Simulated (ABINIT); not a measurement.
A series of runs on AlP (F-43m).

It takes space group F-43m (No. 216, cubic). The conventional cell has a = 5.473 Å, b = 5.473 Å, c = 5.473 Å, α = 90.00°, β = 90.00°, γ = 90.00°. Nearest to Al lie 4 P at 2.37 Å. Nearest to P lie 4 Al at 2.37 Å. Farther neighbours are not listed.

```xyz
2
Lattice="0.0000 2.7365 2.7365 2.7365 0.0000 2.7365 2.7365 2.7365 0.0000" Properties=species:S:1:pos:R:3 pbc="T T T"
Al    0.0000    0.0000    0.0000
P     4.1047    4.1047    4.1047
```

The cell and positions are those that the Materials Project relaxed with its own functionals (PBE, PBE+U or r2SCAN), kept fixed.

G0W0 on LDA (4×4×4 mesh, Godby-Needs plasmon pole), bands and screening cutoff raised together. Program: ABINIT 10.8.3.

```csv
run,1000 / bands,G0W0 gap (eV)
"1044 bands, screening to 598.7 eV",0.9579,2.482
"720 bands, screening to 466.9 eV",1.389,2.480
"487 bands, screening to 359.2 eV",2.053,2.472
"210 bands, screening to 203.5 eV",4.762,2.441
"134 bands, screening to 149.7 eV",7.463,2.404
```

Fit the values against 1000 / bands by a straight line and predict the withheld run, 318 bands, screening to 269.4 eV (1000 / bands = 3.145). How good is the prediction?

Least squares: the means are x = 3.325 and y = 2.456 eV; Σ(x − x̄)(y − ȳ) = -0.3651 and Σ(x − x̄)² = 30.15, so the slope is -0.01211.

G0W0: 2.496 −0.01211 x eV, with an r.m.s. residual of 0.002 eV. It predicts 2.458 eV; the run gave 2.460 eV, a miss of +0.002 eV, 3 % of the range of the series. The prediction is good.

The intercept estimates the gap at the basis limit on this mesh.

Limits: not at the basis limit; coarse k mesh.

Wall times in the study that this comes from, which may hold more runs than are used here (ABINIT, LDA, AlP, 2 atoms, cutoff 18 Ha), all on 4 MPI ranks of Arm Neoverse V1, shared host:

| run | k-mesh | bands | screening cutoff | frequencies | wall time |
| --- | --- | --- | --- | --- | --- |
| SCF | 6×6×6 | – | – | – | 3.2 s |
| states at fixed density | 4×4×4 | 1052 | – | – | 6 s |
| screening | 4×4×4 | 134 | 5.5 Ha | plasmon pole | 9.4 s |
| G0W0 self-energy | 4×4×4 | 134 | 5.5 Ha | plasmon pole | 11 s |
| screening | 4×4×4 | 210 | 7.5 Ha | plasmon pole | 18 s |
| G0W0 self-energy | 4×4×4 | 210 | 7.5 Ha | plasmon pole | 37 s |
| screening | 4×4×4 | 318 | 9.9 Ha | plasmon pole | 36 s |
| G0W0 self-energy | 4×4×4 | 318 | 9.9 Ha | plasmon pole | 1.8 min |
| screening | 4×4×4 | 487 | 13.2 Ha | plasmon pole | 100 s |
| G0W0 self-energy | 4×4×4 | 487 | 13.2 Ha | plasmon pole | 5.9 min |
| screening | 4×4×4 | 720 | 17.2 Ha | plasmon pole | 5.5 min |
| G0W0 self-energy | 4×4×4 | 720 | 17.2 Ha | plasmon pole | 21 min |
| screening | 4×4×4 | 1044 | 22 Ha | plasmon pole | 16 min |
| G0W0 self-energy | 4×4×4 | 1044 | 22 Ha | plasmon pole | 31 min |

Each time is that of one step. Some steps read the files of earlier runs, which need not all be listed here.

[Paths, hosts, dates, memory and timing lines, banners, echoed tables and standing remarks are left out of the program output.]

[Logs are printed without paths, hosts, clocks, repeated set-up lines and the standing remarks that a program may print on its own settings, such as how far it seeks lower states.]

[Runs of the session that timed out or met a known fault of the program may be left out.]

[Hosts, paths, dates, database ids (printed as entryN), source tags and the programs' standing remarks are cut or masked in the printed files.]

[G0W0 gaps are taken among the corrected bands and points alone; a level outside them can change the order at an edge.]

[Where the unnamed code stands beside ABINIT at settings called matched, ABINIT's density can come from a denser mesh and the files from another edition; pairs whose starting gaps differed by over 0.03 eV were left out, so agreement reads better than it is.]
